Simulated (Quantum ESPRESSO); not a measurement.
## Magnetic state of FeAgO2 from several starts

Does FeAgO2 prefer parallel or opposed moments, or none?

Method: PBE with U = 4.5 eV on Fe d (ortho-atomic projectors); plane waves with GBRV 1.5 PBE potentials, no spin-orbit coupling, in Quantum ESPRESSO 7.5.

The database entry behind the starting cell has ideal inner coordinates that were not refined, so it need not match the best structure at ambient conditions.

### 1. Set-up

The structure is hexagonal, space group P6_3/mmc (No. 194). The conventional cell has a = 3.039 Å, b = 3.039 Å, c = 12.395 Å, α = 90.00°, β = 90.00°, γ = 120.00°. Nearest to Fe lie 6 O at 2.04 Å. Nearest to Ag lie 2 O at 2.07 Å. Nearest to O lie 3 Fe at 2.04 Å and 1 Ag at 2.07 Å. Farther neighbours and most contacts between anions are not listed.

The cell comes from the Crystallography Open Database.

### 2. Start 1: ferro ++

The signs are those of the starting moments on the seeded atoms, the atoms that are given a moment.

The input, pw.in:

```
&CONTROL
  calculation = 'scf'
  prefix = 'pwscf'
  outdir = './tmp'
  pseudo_dir = './pseudo'
  disk_io = 'nowf'
/
&SYSTEM
  ibrav = 0
  celldm(1) = 8
  nat = 8
  ntyp = 3
  ecutwfc = 40
  ecutrho = 280
  nbnd = 64
  occupations = 'smearing'
  smearing = 'fd'
  degauss = 0.00367493
  nspin = 2
  starting_magnetization(1) = 0.25
  starting_magnetization(2) = 0
  starting_magnetization(3) = 0
/
&ELECTRONS
  conv_thr = 1.6d-08
  electron_maxstep = 150
  mixing_beta = 0.3
/
ATOMIC_SPECIES
Fe     55.8450 fe_pbe_v1.5.uspp.F.UPF
Ag    107.8682 ag_pbe_v1.4.uspp.F.UPF
O      15.9990 o_pbe_v1.2.uspp.F.UPF
CELL_PARAMETERS alat
   0.7178597115922    0.0000000000000    0.0000000000000
  -0.3589298557961    0.6216847465920    0.0000000000000
   0.0000000000000    0.0000000000000    2.9278944143421
ATOMIC_POSITIONS crystal
Fe      0.0000000000    0.0000000000    0.0000000000
Fe      0.0000000000    0.0000000000    0.5000000000
Ag      0.3333333333    0.6666666667    0.2500000000
Ag      0.6666666667    0.3333333333    0.7500000000
O       0.3333333333    0.6666666667    0.0833000000
O       0.6666666667    0.3333333333    0.5833000000
O       0.3333333333    0.6666666667    0.4167000000
O       0.6666666667    0.3333333333    0.9167000000
K_POINTS automatic
8 8 2 0 0 0
HUBBARD {ortho-atomic}
U Fe-3d 4.5000
```

Launch:

```
$ OMP_NUM_THREADS=1 mpirun -n 4 pw.x -nk 4 -in pw.in > pw.out
```

Output:

```text
Program PWSCF v.7.5 starts

     Message from routine setup:
     using ibrav=0 with symmetry is DISCOURAGED, use correct ibrav instead

     K-points division:     npool     =       4
     Subspace diagonalization in iterative solution of the eigenvalue problem:

     G-vector sticks info
     --------------------
     sticks:   dense  smooth     PW     G-vecs:    dense   smooth      PW
     Sum         649     367    109                53045    22877    3917

     Using Slab Decomposition

     bravais-lattice index     =            0
     lattice parameter (alat)  =       8.0000  a.u.
     unit-cell volume          =     669.0139 (a.u.)^3
     number of atoms/cell      =            8
     number of atomic types    =            3
     number of electrons       =        94.00
     number of Kohn-Sham states=           64
     kinetic-energy cutoff     =      40.0000  Ry
     charge density cutoff     =     280.0000  Ry
     scf convergence threshold =      1.6E-08
     mixing beta               =       0.3000
     number of iterations used =            8  plain     mixing
     Exchange-correlation= SLA  PW   PBE  PBE
                           (   1   4   3   4   0   0   0)
     Hubbard projectors: ortho-atomic
     Hubbard parameters of DFT+U (Dudarev formulation) in eV:
     U(Fe-3d) =  4.5000

     Internal variables: lda_plus_u =T, lda_plus_u_kind = 0

     Internal variables: orbital_resolved =F, hub_pot_fix =F, apply_U = F

     celldm(1)=   8.000000  celldm(2)=   0.000000  celldm(3)=   0.000000
     celldm(4)=   0.000000  celldm(5)=   0.000000  celldm(6)=   0.000000

     crystal axes: (cart. coord. in units of alat)
               a(1) = (   0.717860   0.000000   0.000000 )
               a(2) = (  -0.358930   0.621685   0.000000 )
               a(3) = (   0.000000   0.000000   2.927894 )

     reciprocal axes: (cart. coord. in units 2 pi/alat)
               b(1) = (  1.393030  0.804266 -0.000000 )
               b(2) = (  0.000000  1.608532  0.000000 )
               b(3) = (  0.000000 -0.000000  0.341542 )

     PseudoPot. # 1 for Fe read from file:
     fe_pbe_v1.5.uspp.F.UPF
     Pseudo is Ultrasoft + core correction, Zval = 16.0
     Generated by new atomic code, or converted to UPF format
     Using radial grid of  861 points,  6 beta functions with:
                l(1) =   0
                l(2) =   0
                l(3) =   1
                l(4) =   1
                l(5) =   2
                l(6) =   2
     Q(r) pseudized with  8 coefficients,  rinner =    1.000   1.000   1.000
                                                       1.000   1.000

     PseudoPot. # 2 for Ag read from file:
     ag_pbe_v1.4.uspp.F.UPF
     Pseudo is Ultrasoft + core correction, Zval = 19.0
     Generated by new atomic code, or converted to UPF format
     Using radial grid of  887 points,  6 beta functions with:
                l(1) =   0
                l(2) =   0
                l(3) =   1
                l(4) =   1
                l(5) =   2
                l(6) =   2
     Q(r) pseudized with  6 coefficients,  rinner =    1.300   1.300   1.300
                                                       1.300   1.300

     PseudoPot. # 3 for O  read from file:
     o_pbe_v1.2.uspp.F.UPF
     Pseudo is Ultrasoft + core correction, Zval =  6.0
     Generated by new atomic code, or converted to UPF format
     Using radial grid of  737 points,  5 beta functions with:
                l(1) =   0
                l(2) =   0
                l(3) =   1
                l(4) =   1
                l(5) =   2
     Q(r) pseudized with  8 coefficients,  rinner =    0.900   0.900   0.900
                                                       0.900   0.900

     atomic species   valence    mass     pseudopotential
     Fe               16.00    55.84500     Fe( 1.00)
     Ag               19.00   107.86820     Ag( 1.00)
     O                 6.00    15.99900     O ( 1.00)

     Starting magnetic structure
     atomic species   magnetization
     Fe              0.250
     Ag              0.000
     O               0.000

     24 Sym. Ops., with inversion, found (12 have fractional translation)

   Cartesian axes

     site n.     atom                  positions (alat units)
         1        Fe     tau(   1) = (   0.0000000   0.0000000   0.0000000  )
         2        Fe     tau(   2) = (   0.0000000   0.0000000   1.4639472  )
         3        Ag     tau(   3) = (  -0.0000000   0.4144565   0.7319736  )
         4        Ag     tau(   4) = (   0.3589299   0.2072282   2.1959208  )
         5        O      tau(   5) = (  -0.0000000   0.4144565   0.2438936  )
         6        O      tau(   6) = (   0.3589299   0.2072282   1.7078408  )
         7        O      tau(   7) = (  -0.0000000   0.4144565   1.2200536  )
         8        O      tau(   8) = (   0.3589299   0.2072282   2.6840008  )

     number of k points=    20  Fermi-Dirac smearing, width (Ry)=  0.0037
                       cart. coord. in units 2pi/alat
        k(    1) = (   0.0000000   0.0000000   0.0000000), wk =   0.0078125
        k(    2) = (   0.0000000   0.0000000  -0.1707712), wk =   0.0078125
        k(    3) = (   0.0000000   0.2010665   0.0000000), wk =   0.0468750
        k(    4) = (   0.0000000   0.2010665  -0.1707712), wk =   0.0468750
        k(    5) = (   0.0000000   0.4021331   0.0000000), wk =   0.0468750
        [... 15 further k-points ...]

     Dense  grid:    53045 G-vectors     FFT dimensions: (  32,  32, 128)

     Smooth grid:    22877 G-vectors     FFT dimensions: (  24,  24,  96)

     Check: negative core charge=   -0.000025
     Generating pointlists ...
     new r_m :   0.1984 (alat units)  1.5869 (a.u.) for type    1
     new r_m :   0.2013 (alat units)  1.6107 (a.u.) for type    2
     new r_m :   0.1984 (alat units)  1.5869 (a.u.) for type    3

     Initial potential from superposition of free atoms

     starting charge      90.9999, renormalised to      94.0000

     STARTING HUBBARD OCCUPATIONS:

     =================== HUBBARD OCCUPATIONS ===================
     ------------------------ ATOM    1 ------------------------
     Tr[ns(  1)] (up, down, total) =   5.00000  0.00000  5.00000
     Atomic magnetic moment for atom   1 =   5.00000
     [... lines left out ...]
     ------------------------ ATOM    2 ------------------------
     Tr[ns(  2)] (up, down, total) =   5.00000  0.00000  5.00000
     Atomic magnetic moment for atom   2 =   5.00000
     [... lines left out ...]
     Number of occupied Hubbard levels =   10.0000

     Atomic wfc used for Hubbard projectors are orthogonalized

     Starting wfcs are   68 randomized atomic wfcs

     Self-consistent Calculation

     iteration #  1     ecut=    40.00 Ry     beta= 0.30
     Davidson diagonalization with overlap
     ethr =  1.00E-02,  avg # of iterations =  4.2

     =================== HUBBARD OCCUPATIONS ===================
     ------------------------ ATOM    1 ------------------------
     Tr[ns(  1)] (up, down, total) =   4.96132  4.69355  9.65487
     Atomic magnetic moment for atom   1 =   0.26778
     [... lines left out ...]
     ------------------------ ATOM    2 ------------------------
     Tr[ns(  2)] (up, down, total) =   4.96132  4.69355  9.65487
     Atomic magnetic moment for atom   2 =   0.26778
     [... lines left out ...]
     Number of occupied Hubbard levels =   19.3097

     total energy              =   -1187.21417192 Ry
     estimated scf accuracy    <      79.39133302 Ry

     total magnetization       =     0.56 Bohr mag/cell
     absolute magnetization    =     1.27 Bohr mag/cell

     iteration #  2     ecut=    40.00 Ry     beta= 0.30
     Davidson diagonalization with overlap
     ethr =  1.00E-02,  avg # of iterations =  4.4

     total energy              =   -1212.39984880 Ry
     estimated scf accuracy    <     186.82255953 Ry

     total magnetization       =     0.29 Bohr mag/cell
     absolute magnetization    =     0.37 Bohr mag/cell

     iteration #  3     ecut=    40.00 Ry     beta= 0.30
     Davidson diagonalization with overlap
     ethr =  1.00E-02,  avg # of iterations =  4.8

     total energy              =   -1219.57539013 Ry
     estimated scf accuracy    <      17.60637042 Ry

     total magnetization       =     6.00 Bohr mag/cell
     absolute magnetization    =     6.22 Bohr mag/cell

     [... further iterations left out ...]

     iteration # 18     ecut=    40.00 Ry     beta= 0.30
     Davidson diagonalization with overlap
     ethr =  2.29E-09,  avg # of iterations =  1.5

     total energy              =   -1220.80014012 Ry
     estimated scf accuracy    <       0.00000057 Ry

     total magnetization       =    10.00 Bohr mag/cell
     absolute magnetization    =    10.01 Bohr mag/cell

     iteration # 19     ecut=    40.00 Ry     beta= 0.30
     Davidson diagonalization with overlap
     ethr =  6.11E-10,  avg # of iterations =  1.7

     total energy              =   -1220.80014028 Ry
     estimated scf accuracy    <       0.00000004 Ry

     total magnetization       =    10.00 Bohr mag/cell
     absolute magnetization    =    10.01 Bohr mag/cell

     iteration # 20     ecut=    40.00 Ry     beta= 0.30
     Davidson diagonalization with overlap
     ethr =  3.77E-11,  avg # of iterations =  1.9

     total energy              =   -1220.80014032 Ry
     estimated scf accuracy    <       0.00000002 Ry

     total magnetization       =    10.00 Bohr mag/cell
     absolute magnetization    =    10.01 Bohr mag/cell

     iteration # 21     ecut=    40.00 Ry     beta= 0.30
     Davidson diagonalization with overlap
     ethr =  1.86E-11,  avg # of iterations =  1.6

     Magnetic moment per site  (integrated on atomic sphere of radius R)
     atom   1 (R=0.198)  charge= 13.0721  magn=  4.0009
     atom   2 (R=0.198)  charge= 13.0721  magn=  4.0009
     atom   3 (R=0.201)  charge= 15.3664  magn=  0.0362
     atom   4 (R=0.201)  charge= 15.3664  magn=  0.0362
     atom   5 (R=0.198)  charge=  5.5952  magn=  0.2791
     atom   6 (R=0.198)  charge=  5.5952  magn=  0.2791
     atom   7 (R=0.198)  charge=  5.5952  magn=  0.2791
     atom   8 (R=0.198)  charge=  5.5952  magn=  0.2791

     End of self-consistent calculation

     =================== HUBBARD OCCUPATIONS ===================
     ------------------------ ATOM    1 ------------------------
     Tr[ns(  1)] (up, down, total) =   4.98120  0.70665  5.68785
     Atomic magnetic moment for atom   1 =   4.27454
     [... lines left out ...]
     ------------------------ ATOM    2 ------------------------
     Tr[ns(  2)] (up, down, total) =   4.98120  0.70665  5.68785
     Atomic magnetic moment for atom   2 =   4.27454
     [... lines left out ...]
     Number of occupied Hubbard levels =   11.3757

     [... lines left out ...]
     the Fermi energy is    12.3071 ev

!    total energy              =   -1220.80014035 Ry
     estimated scf accuracy    <          7.0E-10 Ry
     smearing contrib. (-TS)   =      -0.00000004 Ry
     internal energy E=F+TS    =   -1220.80014031 Ry

     The total energy is F=E-TS. E is the sum of the following terms:
     one-electron contribution =    -636.24584053 Ry
     hartree contribution      =     361.13140989 Ry
     xc contribution           =    -145.69821699 Ry
     ewald contribution        =    -800.17791989 Ry
     Hubbard energy            =       0.19042721 Ry

     total magnetization       =    10.00 Bohr mag/cell
     absolute magnetization    =    10.01 Bohr mag/cell

     convergence has been achieved in  21 iterations

=------------------------------------------------------------------------------=
   JOB DONE.
=------------------------------------------------------------------------------=
```

Run time: 86 s. Hardware: 4 MPI ranks of Arm Neoverse V1, shared host; peak memory 0.63 GiB.

Spin moment in the atom's sphere by atom:

| atom | spin moment in the atom's sphere (μB) |
| --- | --- |
| Fe1 | 4.00 |
| Fe2 | 4.00 |
| Ag3 | 0.04 |
| Ag4 | 0.04 |
| O5 | 0.28 |
| O6 | 0.28 |
| O7 | 0.28 |
| O8 | 0.28 |

Numbers from this step:

| Quantity | Value |
| --- | --- |
| smearing term TS | 5.55e-7 eV |
| magnetization | 10 μB |
| absolute magnetization | 10.01 μB |
| final state | ferromagnetic |

(Part 1 of 3 ends here.)

[Logs and program files are shortened in this print: banners, set-up blocks, solver, clock and traceback lines can be left out without a mark of their own.]

[Logs are printed without paths, hosts, clocks, repeated set-up lines and the standing remarks that a program may print on its own settings, such as how far it seeks lower states.]

[Hosts, paths, dates, database ids (printed as entryN), source tags and the programs' standing remarks are cut or masked in the printed files.]

[Where a cell is said to come from a database of computed structures, the database is the Materials Project.]
